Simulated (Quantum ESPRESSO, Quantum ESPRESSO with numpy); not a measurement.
**Band extrema and thermoelectric coefficients of AlP**

How do electrons and holes move in AlP? Find the band edges, their curvature and the transport coefficients against doping.

Program: Quantum ESPRESSO 7.5. Level of theory: DFT LDA, scalar-relativistic, plane waves, GBRV ultrasoft pseudopotentials. Results are calculated unless marked as measured.

This is a report of a sequence of runs, with most program output left out.

The database entry behind the starting cell differs from later determinations by our own check (0.1 to 0.3 % short, probably kX units), so it need not match the best structure at ambient conditions.

**1. Starting point**

Symmetry: F-43m, No. 216, cubic system. Conventional cell: a = 5.451 Å, b = 5.451 Å, c = 5.451 Å, α = 90.00°, β = 90.00°, γ = 90.00°. Al has 4 P at 2.36 Å nearest. Nearest to P lie 4 Al at 2.36 Å. Farther neighbours are not listed.

**2. A first look on a coarse mesh**

A coarse mesh with broad smearing shows cheaply whether there is a gap and how far the cell is from rest. The later settings follow from it.

probe.in

```
&control
   calculation = 'scf'
   prefix = 'x'
   outdir = './tmp'
   pseudo_dir = './pseudo'
   tprnfor = .true.
   tstress = .true.
   verbosity = 'high'
/
&system
   ibrav = 0
   nat = 2
   ntyp = 2
   ecutwfc = 40.0
   ecutrho = 240.0
   occupations = 'smearing'
   smearing = 'gaussian'
   degauss = 0.01
/
&electrons
   conv_thr = 1.0d-07
   mixing_beta = 0.7
   electron_maxstep = 100
/
ATOMIC_SPECIES
 Al     26.9815  Al.upf
 P      30.9738  P.upf
CELL_PARAMETERS angstrom
     0.000000000    2.725500000    2.725500000
     2.725500000    0.000000000    2.725500000
     2.725500000    2.725500000    0.000000000
ATOMIC_POSITIONS crystal
 Al     0.000000000   0.000000000   0.000000000
 P      0.250000000   0.250000000   0.250000000
K_POINTS automatic
 6 6 6 0 0 0
```

On the command line:

```bash
> OMP_NUM_THREADS=1 mpirun -n 4 pw.x -nk 4 -in probe.in > probe.out
```

Wall time 2.2 s (4 MPI ranks of Intel Xeon Platinum 8488C (Sapphire Rapids), shared host); peak memory 0.08 GiB; 7.7 s of CPU time.

Numbers from this step:

```
free energy                  : -303.3065 eV
energy per atom              : -151.6532 eV
volume per atom              : 20.25 Å³
pressure                     : -0.866 GPa
gap on the ground-state mesh : 1.430 eV
```

The cell starts near rest (-0.9 GPa), and the mesh shows a gap of 1.43 eV.

**3. Ground state**

The self-consistent density of the unstrained cell, on which its band runs build.

scf.in, as its differences from probe.in of step 2:

```diff
@@ -7,3 +7,2 @@
    tstress = .true.
-   verbosity = 'high'
 /
@@ -15,8 +14,7 @@
    ecutrho = 240.0
-   occupations = 'smearing'
-   smearing = 'gaussian'
-   degauss = 0.01
+   occupations = 'fixed'
+   nbnd = 6
 /
 &electrons
-   conv_thr = 1.0d-07
+   conv_thr = 1.0d-12
    mixing_beta = 0.7
@@ -35,2 +33,2 @@
 K_POINTS automatic
- 6 6 6 0 0 0
+ 8 8 8 0 0 0
```

On the command line:

```bash
> OMP_NUM_THREADS=1 mpirun -n 4 pw.x -nk 4 -in scf.in > scf.out
```

It took 2.8 s on 4 MPI ranks; peak memory 0.08 GiB; 10 s of CPU time.

Numbers from this step:

- free energy: -303.3151 eV
- energy per atom: -151.6575 eV
- pressure: -0.9020 GPa
- gap on the ground-state mesh: 1.434 eV

At this level the gap is 1.43 eV on the k-mesh of the self-consistent run, which can miss the band edges.

**4. Band mesh and path**

Transport needs the bands over the whole zone. They are solved at fixed density on 20×20×20 points, with empty bands.

nscf.in

```
&control
  verbosity = 'high'
   calculation = 'nscf'
   prefix = 'x'
   outdir = './tmp'
   pseudo_dir = './pseudo'
/
&system
  nbnd = 12
   ibrav = 0
   nat = 2
   ntyp = 2
   ecutwfc = 40.0
   ecutrho = 240.0
   occupations = 'fixed'
/
&electrons
  diago_full_acc = .true.
  diago_thr_init = 1.0d-9
   conv_thr = 1.0d-12
   mixing_beta = 0.7
   electron_maxstep = 100
/
ATOMIC_SPECIES
 Al     26.9815  Al.upf
 P      30.9738  P.upf
CELL_PARAMETERS angstrom
     0.000000000    2.725500000    2.725500000
     2.725500000    0.000000000    2.725500000
     2.725500000    2.725500000    0.000000000
ATOMIC_POSITIONS crystal
 Al     0.000000000   0.000000000   0.000000000
 P      0.250000000   0.250000000   0.250000000
K_POINTS automatic
 20 20 20 0 0 0
```

On the command line:

```bash
> OMP_NUM_THREADS=1 mpirun -n 4 pw.x -nk 4 -in nscf.in > nscf.out
```

Elapsed: 18 s, on 4 MPI ranks; peak memory 0.08 GiB.

Numbers from this step:

* gap on the band mesh: 1.434 eV

**5. Bands along a path**

The levels are followed along a path through the zone.

A path through the symmetry points, for the eye.

bands.in, as its differences from nscf.in of step 4:

```diff
@@ -2,3 +2,3 @@
   verbosity = 'high'
-   calculation = 'nscf'
+   calculation = 'bands'
    prefix = 'x'
@@ -33,3 +33,12 @@
  P      0.250000000   0.250000000   0.250000000
-K_POINTS automatic
- 20 20 20 0 0 0
+K_POINTS crystal
+ 50
+   0.000000000  0.000000000  0.000000000 1
+  -0.062500000 -0.062500000  0.000000000 1
+  -0.125000000 -0.125000000  0.000000000 1
+  -0.187500000 -0.187500000  0.000000000 1
+  -0.250000000 -0.250000000  0.000000000 1
+  -0.312500000 -0.312500000  0.000000000 1
+  -0.375000000 -0.375000000  0.000000000 1
+  -0.437500000 -0.437500000  0.000000000 1
+      [... 42 more points cut here ...]
```

On the command line:

```bash
> OMP_NUM_THREADS=1 mpirun -n 4 pw.x -nk 4 -in bands.in > bands.out
```

It took 4.6 s on 4 MPI ranks; peak memory 0.08 GiB; 18 s of CPU time.

Electronic bands along the path, in eV, zero at the Fermi or highest occupied level of the dense run; v1 is the highest filled band, c1 the lowest empty one:

| point | v3 | v2 | v1 | c1 | c2 | c3 | c4 |
| --- | --- | --- | --- | --- | --- | --- | --- |
| Γ | 0.00 | 0.00 | 0.00 | 3.11 | 4.45 | 4.45 | 4.45 |
| halfway | -2.94 | -1.32 | -1.32 | 2.72 | 3.96 | 6.98 | 6.98 |
| X | -5.39 | -2.15 | -2.15 | 1.43 | 2.32 | 10.88 | 10.88 |
| halfway | -5.31 | -2.74 | -2.05 | 1.81 | 3.07 | 9.84 | 10.14 |
| U | -5.11 | -3.50 | -1.77 | 2.29 | 5.00 | 8.36 | 8.60 |
| jump to K | -5.11 | -3.50 | -1.77 | 2.29 | 5.00 | 8.36 | 8.60 |
| halfway | -3.49 | -2.00 | -0.43 | 4.17 | 5.13 | 5.40 | 6.06 |
| Γ | 0.00 | 0.00 | 0.00 | 3.11 | 4.45 | 4.45 | 4.45 |
| halfway | -3.24 | -0.46 | -0.46 | 3.17 | 5.05 | 5.05 | 6.78 |
| L | -5.63 | -0.78 | -0.78 | 2.65 | 4.72 | 4.72 | 8.08 |
| halfway | -5.26 | -2.66 | -1.52 | 3.84 | 4.40 | 6.79 | 7.59 |
| W | -5.00 | -3.25 | -2.89 | 4.23 | 5.83 | 6.01 | 6.25 |
| halfway | -5.23 | -2.71 | -2.57 | 2.53 | 3.45 | 8.53 | 8.88 |
| X | -5.39 | -2.15 | -2.15 | 1.43 | 2.32 | 10.88 | 10.88 |

The path shows an indirect gap of 1.43 eV (valence top at Γ, conduction bottom at X). The least direct gap is 3.11 eV.

**6. Effective masses**

The curvature is taken from levels at small steps around each extremum, in 13 directions and at two step lengths.

bands.in: that of step 5 with these lines changed.

```diff
@@ -34,11 +34,11 @@
 K_POINTS crystal
- 50
-   0.000000000  0.000000000  0.000000000 1
-  -0.062500000 -0.062500000  0.000000000 1
-  -0.125000000 -0.125000000  0.000000000 1
-  -0.187500000 -0.187500000  0.000000000 1
-  -0.250000000 -0.250000000  0.000000000 1
-  -0.312500000 -0.312500000  0.000000000 1
-  -0.375000000 -0.375000000  0.000000000 1
-  -0.437500000 -0.437500000  0.000000000 1
-      [... 42 more points cut here ...]
+ 106
+   0.000000000 -0.500000000 -0.500000000 1
+   0.000000000 -0.482648928 -0.482648928 1
+   0.017351072 -0.500000000 -0.482648928 1
+   0.017351072 -0.482648928 -0.500000000 1
+   0.012269061 -0.487730939 -0.475461879 1
+  -0.012269061 -0.487730939 -0.500000000 1
+   0.012269061 -0.475461879 -0.487730939 1
+  -0.012269061 -0.500000000 -0.487730939 1
+      [... 98 more points cut here ...]
```

Run time: 7 s. Hardware: 4 MPI ranks; peak memory 0.08 GiB.

This step gave:

```yaml
gap: 1.434 eV
least_direct_gap_at_the_extrema: 3.111 eV
```

Principal masses from central differences at 0.008 and 0.03 1/Å; none where several bands meet, where no mass tensor could be fitted or where the gap at the point is too small for a parabola; 0.04 and 0.08 1/Å away from Γ, extrapolated to zero step, since the plane-wave count jumps with k. Band extrema:

| band | point | k1 | k2 | k3 | valleys in the zone | degeneracy | E - E_VBM (eV) | direct gap there (eV) | m1 (m_e) | m2 (m_e) | m3 (m_e) | DOS mass of one valley (m_e) | conductivity mass (m_e) | non-parabolicity (1/eV) |
| --- | --- | --- | --- | --- | --- | --- | --- | --- | --- | --- | --- | --- | --- | --- |
| conduction | X | 0 | -0.5 | -0.5 | 3 | 1 | 1.434 | 3.584 | 0.242 | 0.242 | 0.793 | 0.36 | 0.315 | - |
| valence | Γ | 0 | 0 | 0 | 1 | 3 | 0 | 3.111 | - | - | - | - | - | - |

Cartesian directions of the cell. Directional masses, by row:

| band | point | branch from the edge | offset from the edge (eV) | m along 100 (m_e) | m along 010 (m_e) | m along 001 (m_e) | m along 110 (m_e) | m along 101 (m_e) | m along 011 (m_e) | m along 111 (m_e) |
| --- | --- | --- | --- | --- | --- | --- | --- | --- | --- | --- |
| conduction | X | 1 | 0 | 0.794 | 0.242 | 0.242 | 0.371 | 0.371 | 0.243 | 0.315 |
| valence | Γ | 1 | 0 | 0.533 | 0.533 | 0.533 | 6.42 | 6.42 | 6.42 | 1.37 |
| valence | Γ | 2 | 0 | 0.533 | 0.533 | 0.533 | 0.533 | 0.533 | 0.533 | 1.37 |
| valence | Γ | 3 | 0 | 0.193 | 0.193 | 0.193 | 0.145 | 0.145 | 0.145 | 0.134 |

Band alignment, in eV, zero at the valence-band maximum:

|  | energy (eV) |
| --- | --- |
| conduction X | 1.43 |
| valence Γ | 0.00 |
| valence Γ | 0.00 |
| valence Γ | 0.00 |

The refined gap is 1.434 eV, within a few meV of the value on the ground-state mesh. The valence top is threefold here, which spin–orbit coupling would split.

**7. Boltzmann transport at constant relaxation time**

The bands are interpolated by star functions and summed on a fine mesh. With rigid bands and one relaxation time τ, the Seebeck coefficient is free of τ and the conductivities scale with it.

This step: DFT LDA, scalar-relativistic, plane waves, GBRV ultrasoft pseudopotentials (Quantum ESPRESSO with numpy post-processing).

Numbers from this step:

- hole density-of-states mass at 300 K: 2.27 m_e, all valleys
- electron density-of-states mass at 300 K: 0.771 m_e, all valleys; rough where light
- gap used: 1.434 eV

Rigid bands, constant relaxation time; rows that the mesh does not resolve are left out; x, y and z agree. Transport, by row, the first 40 of 48 rows:

| T (K) | doping (cm^-3, + holes) | mu - E_VBM (eV) | S x (uV/K) | sigma/tau x (1/(Ω m s)) | kappa_e/tau x (W/(m K s)) | S² sigma/tau x (W/(m K² s)) | R_H, B along z (cm³/C) | Lorenz number (1e-8 V²/K²) | conductivity mass (m_e) | minority/majority carriers | mean S with tau ~ 1/DOS (uV/K) |
| --- | --- | --- | --- | --- | --- | --- | --- | --- | --- | --- | --- |
| 300 | -1.00e21 | 1.839 | -28.5 | 6.46e19 | 4.70e14 | 5.25e10 | -0.00461 | 2.42 | 0.436 | 1.10e-32 | -11.7 |
| 300 | -3.00e20 | 1.631 | -53.1 | 2.21e19 | 1.55e14 | 6.22e10 | -0.0181 | 2.33 | 0.383 | 1.10e-28 | -27.8 |
| 300 | -1.00e20 | 1.528 | -98.5 | 8.00e18 | 5.17e13 | 7.76e10 | -0.0564 | 2.15 | 0.352 | 1.80e-26 | -63.6 |
| 300 | -3.00e19 | 1.464 | -176.2 | 2.51e18 | 1.47e13 | 7.79e10 | -0.189 | 1.95 | 0.337 | 7.10e-25 | -133.4 |
| 300 | -1.00e19 | 1.426 | -262.2 | 8.47e17 | 4.74e12 | 5.82e10 | -0.567 | 1.87 | 0.333 | 9.50e-24 | -216.3 |
| 300 | -3.00e18 | 1.391 | -362.8 | 2.55e17 | 1.40e12 | 3.36e10 | -1.89 | 1.83 | 0.332 | 1.20e-22 | -315.5 |
| 300 | -1.00e18 | 1.362 | -456.6 | 8.51e16 | 4.65e11 | 1.77e10 | -5.68 | 1.82 | 0.331 | 1.10e-21 | -408.8 |
| 300 | -1.00e17 | 1.302 | -654.6 | 8.51e15 | 4.64e10 | 3.65e9 | -56.8 | 1.82 | 0.331 | 1.20e-19 | -606.6 |
| 300 | 1.00e17 | 0.1746 | 801.2 | 5.35e15 | 2.60e10 | 3.43e9 | 55.2 | 1.62 | 0.527 | 1.20e-19 | 763.3 |
| 300 | 1.00e18 | 0.115 | 602.8 | 5.35e16 | 2.60e11 | 1.94e10 | 5.52 | 1.62 | 0.527 | 1.20e-21 | 565.1 |
| 300 | 3.00e18 | 0.0864 | 508.2 | 1.60e17 | 7.81e11 | 4.14e10 | 1.84 | 1.62 | 0.527 | 1.30e-22 | 470.7 |
| 300 | 1.00e19 | 0.0546 | 404.7 | 5.35e17 | 2.61e12 | 8.75e10 | 0.55 | 1.63 | 0.527 | 1.10e-23 | 368.1 |
| 300 | 3.00e19 | 0.0244 | 310.7 | 1.60e18 | 7.93e12 | 1.55e11 | 0.182 | 1.65 | 0.528 | 1.20e-24 | 276.4 |
| 300 | 1.00e20 | -0.0132 | 209.6 | 5.30e18 | 2.75e13 | 2.33e11 | 0.0532 | 1.73 | 0.532 | 8.20e-26 | 180.3 |
| 300 | 3.00e20 | -0.0601 | 125.1 | 1.53e19 | 9.00e13 | 2.40e11 | 0.0169 | 1.96 | 0.551 | 4.50e-27 | 98.6 |
| 300 | 1.00e21 | -0.1525 | 63 | 4.66e19 | 3.19e14 | 1.85e11 | 0.00471 | 2.28 | 0.605 | 3.80e-29 | 41.4 |
| 600 | -1.00e21 | 1.831 | -56.9 | 6.42e19 | 9.15e14 | 2.08e11 | -0.00456 | 2.37 | 0.439 | 1.00e-16 | -24.9 |
| 600 | -3.00e20 | 1.619 | -102.2 | 2.16e19 | 2.84e14 | 2.26e11 | -0.0178 | 2.19 | 0.391 | 2.10e-14 | -59.9 |
| 600 | -1.00e20 | 1.504 | -169.3 | 7.67e18 | 9.24e13 | 2.20e11 | -0.0554 | 2.01 | 0.368 | 5.90e-13 | -120.8 |
| 600 | -3.00e19 | 1.419 | -261.3 | 2.37e18 | 2.70e13 | 1.62e11 | -0.187 | 1.91 | 0.357 | 1.00e-11 | -209.4 |
| 600 | -1.00e19 | 1.355 | -352.3 | 7.96e17 | 8.92e12 | 9.88e10 | -0.561 | 1.87 | 0.354 | 1.10e-10 | -299.3 |
| 600 | -3.00e18 | 1.29 | -454.8 | 2.40e17 | 2.67e12 | 4.95e10 | -1.87 | 1.86 | 0.353 | 1.20e-9 | -401.3 |
| 600 | -1.00e18 | 1.233 | -549.1 | 7.99e16 | 8.88e11 | 2.41e10 | -5.62 | 1.85 | 0.353 | 1.10e-8 | -495.5 |
| 600 | -1.00e17 | 1.113 | -747.3 | 7.99e15 | 8.88e10 | 4.46e9 | -56.2 | 1.85 | 0.353 | 1.10e-6 | -693.7 |
| 600 | 1.00e17 | 0.4049 | 881.6 | 4.98e15 | 5.14e10 | 3.87e9 | 50.8 | 1.72 | 0.566 | 1.10e-6 | 844 |
| 600 | 1.00e18 | 0.2858 | 683.2 | 4.98e16 | 5.14e11 | 2.33e10 | 5.08 | 1.72 | 0.566 | 1.10e-8 | 645.7 |
| 600 | 3.00e18 | 0.2289 | 588.6 | 1.49e17 | 1.54e12 | 5.18e10 | 1.69 | 1.72 | 0.566 | 1.20e-9 | 551.1 |
| 600 | 1.00e19 | 0.1661 | 485 | 4.98e17 | 5.15e12 | 1.17e11 | 0.507 | 1.72 | 0.566 | 1.10e-10 | 447.6 |
| 600 | 3.00e19 | 0.108 | 390.8 | 1.49e18 | 1.55e13 | 2.28e11 | 0.169 | 1.73 | 0.567 | 1.20e-11 | 353.6 |
| 600 | 1.00e20 | 0.0408 | 288.9 | 4.93e18 | 5.24e13 | 4.12e11 | 0.0501 | 1.77 | 0.571 | 9.80e-13 | 252.2 |
| 600 | 3.00e20 | -0.0299 | 199.7 | 1.45e19 | 1.62e14 | 5.79e11 | 0.0163 | 1.86 | 0.583 | 8.30e-14 | 164.1 |
| 600 | 1.00e21 | -0.1395 | 115.7 | 4.58e19 | 5.68e14 | 6.14e11 | 0.00466 | 2.06 | 0.615 | 3.00e-15 | 83.9 |
| 900 | -1.00e21 | 1.818 | -84.6 | 6.37e19 | 1.33e15 | 4.56e11 | -0.00448 | 2.33 | 0.443 | 3.10e-11 | -40.4 |
| 900 | -3.00e20 | 1.595 | -144.2 | 2.10e19 | 4.03e14 | 4.37e11 | -0.0173 | 2.13 | 0.402 | 1.80e-9 | -91.2 |
| 900 | -1.00e20 | 1.464 | -220.7 | 7.34e18 | 1.32e14 | 3.57e11 | -0.0539 | 2 | 0.384 | 3.00e-8 | -164.1 |
| 900 | -3.00e19 | 1.352 | -317.2 | 2.25e18 | 3.92e13 | 2.26e11 | -0.182 | 1.94 | 0.376 | 4.20e-7 | -258.9 |
| 900 | -1.00e19 | 1.262 | -409.7 | 7.54e17 | 1.30e13 | 1.26e11 | -0.547 | 1.92 | 0.374 | 4.00e-6 | -350.9 |
| 900 | -3.00e18 | 1.167 | -512.6 | 2.27e17 | 3.92e12 | 5.95e10 | -1.83 | 1.92 | 0.373 | 4.60e-5 | -453.6 |
| 900 | -1.00e18 | 1.081 | -606.6 | 7.56e16 | 1.37e12 | 2.78e10 | -5.47 | 2.01 | 0.373 | 4.10e-4 | -547.9 |
| 900 | -1.00e17 | 0.9051 | -755 | 8.05e15 | 8.08e11 | 4.59e9 | -49.6 | 11.2 | - | 0.038 | -733.5 |

Mean of the diagonal. Table of Seebeck coefficient by p-type doping:

| p-type doping (cm^-3) | 300 K (μV/K) | 600 K (μV/K) | 900 K (μV/K) |
| --- | --- | --- | --- |
| 1.0e17 | 801 | 882 | 814 |
| 1.0e18 | 603 | 683 | 733 |
| 3.0e18 | 508 | 589 | 640 |
| 1.0e19 | 405 | 485 | 536 |
| 3.0e19 | 311 | 391 | 442 |
| 1.0e20 | 210 | 289 | 340 |
| 3.0e20 | 125 | 200 | 248 |
| 1.0e21 | 63 | 116 | 157 |

Density of states against energy, zero at the valence-band maximum; read off at these points:

energy (eV), density of states (states/eV/cell) and a bar:
```
    -1.48       1.62 ##############################
    -1.40       1.58 #############################
    -1.20       1.55 #############################
    -1.00       1.49 ############################
    -0.80       1.53 ############################
    -0.60       0.89 #################
    -0.40       0.64 ############
    -0.20       0.44 ########
     0.00       0.02 
     0.20       0.00 
     0.40       0.00 
     0.60       0.00 
     0.80       0.00 
     1.00       0.00 
     1.20       0.00 
     1.40       0.00 
     1.60       0.10 ##
     1.80       0.15 ###
     2.00       0.26 #####
     2.20       0.31 ######
     2.40       0.50 #########
     2.60       0.63 ############
     2.80       0.82 ###############
     2.88       0.98 ##################
```

Settings: bands on 20×20×20 points, 1607 star functions (5 a point), sums on 120×120×120; no shift of the gap.

The thermal density-of-states mass of electrons, 0.77 mₑ, agrees with 0.75 mₑ from the curvature and the valley count.

**8. What came out**

| Property | Result |
| --- | --- |
| gap | 1.434 eV, indirect |
| valence-band maximum | Γ |
| conduction-band minimum | X |
| electron masses (mₑ) | 0.242, 0.242, 0.793 |
| electron valleys | 3 |
| hole masses along [100], from the top branch down (mₑ) | 0.533, 0.533, 0.193 |
| hole masses along [111], from the top branch down (mₑ) | 1.37, 1.37, 0.134 |
| Seebeck coefficient at 300 K, n-type 1e19 cm⁻³ (x, y, z) | -262, -262, -262 µV/K |
| Seebeck coefficient at 300 K, p-type 1e19 cm⁻³ (x, y, z) | 405, 405, 405 µV/K |

**Reading.** AlP has an indirect gap of 1.43 eV at this level, from Γ to X, with conductivity masses of 0.32 mₑ (from the curvature) for electrons and 0.53 mₑ (thermal average) for holes. The conduction valley is strongly anisotropic: its heaviest mass is 3.3 times its lightest. The valence top is 3-fold degenerate, so holes have several branches whose masses depend on direction. At 1e20 cm⁻³ and 300 K the power factor over τ is larger for holes, by a factor of 3.0; equal relaxation times are assumed, which favours heavy bands. Between 1e17 and 1e18 cm⁻³ the Seebeck coefficient of holes falls by 198 µV/K, the (k/e) ln 10 = 198 µV/K a decade of a non-degenerate gas. Semilocal functionals usually give gaps that are too small, and light masses that are too light along with them. Without spin–orbit coupling the valence top is threefold; the coupling would split off one band and change the heavy-hole masses.

[Launcher and loader lines and one remark on files are left out of these logs.]

[Logs are printed without paths, hosts, clocks, repeated set-up lines and the standing remarks that a program may print on its own settings, such as how far it seeks lower states.]

[Hosts, paths, dates, database ids (printed as entryN), source tags and the programs' standing remarks are cut or masked in the printed files.]
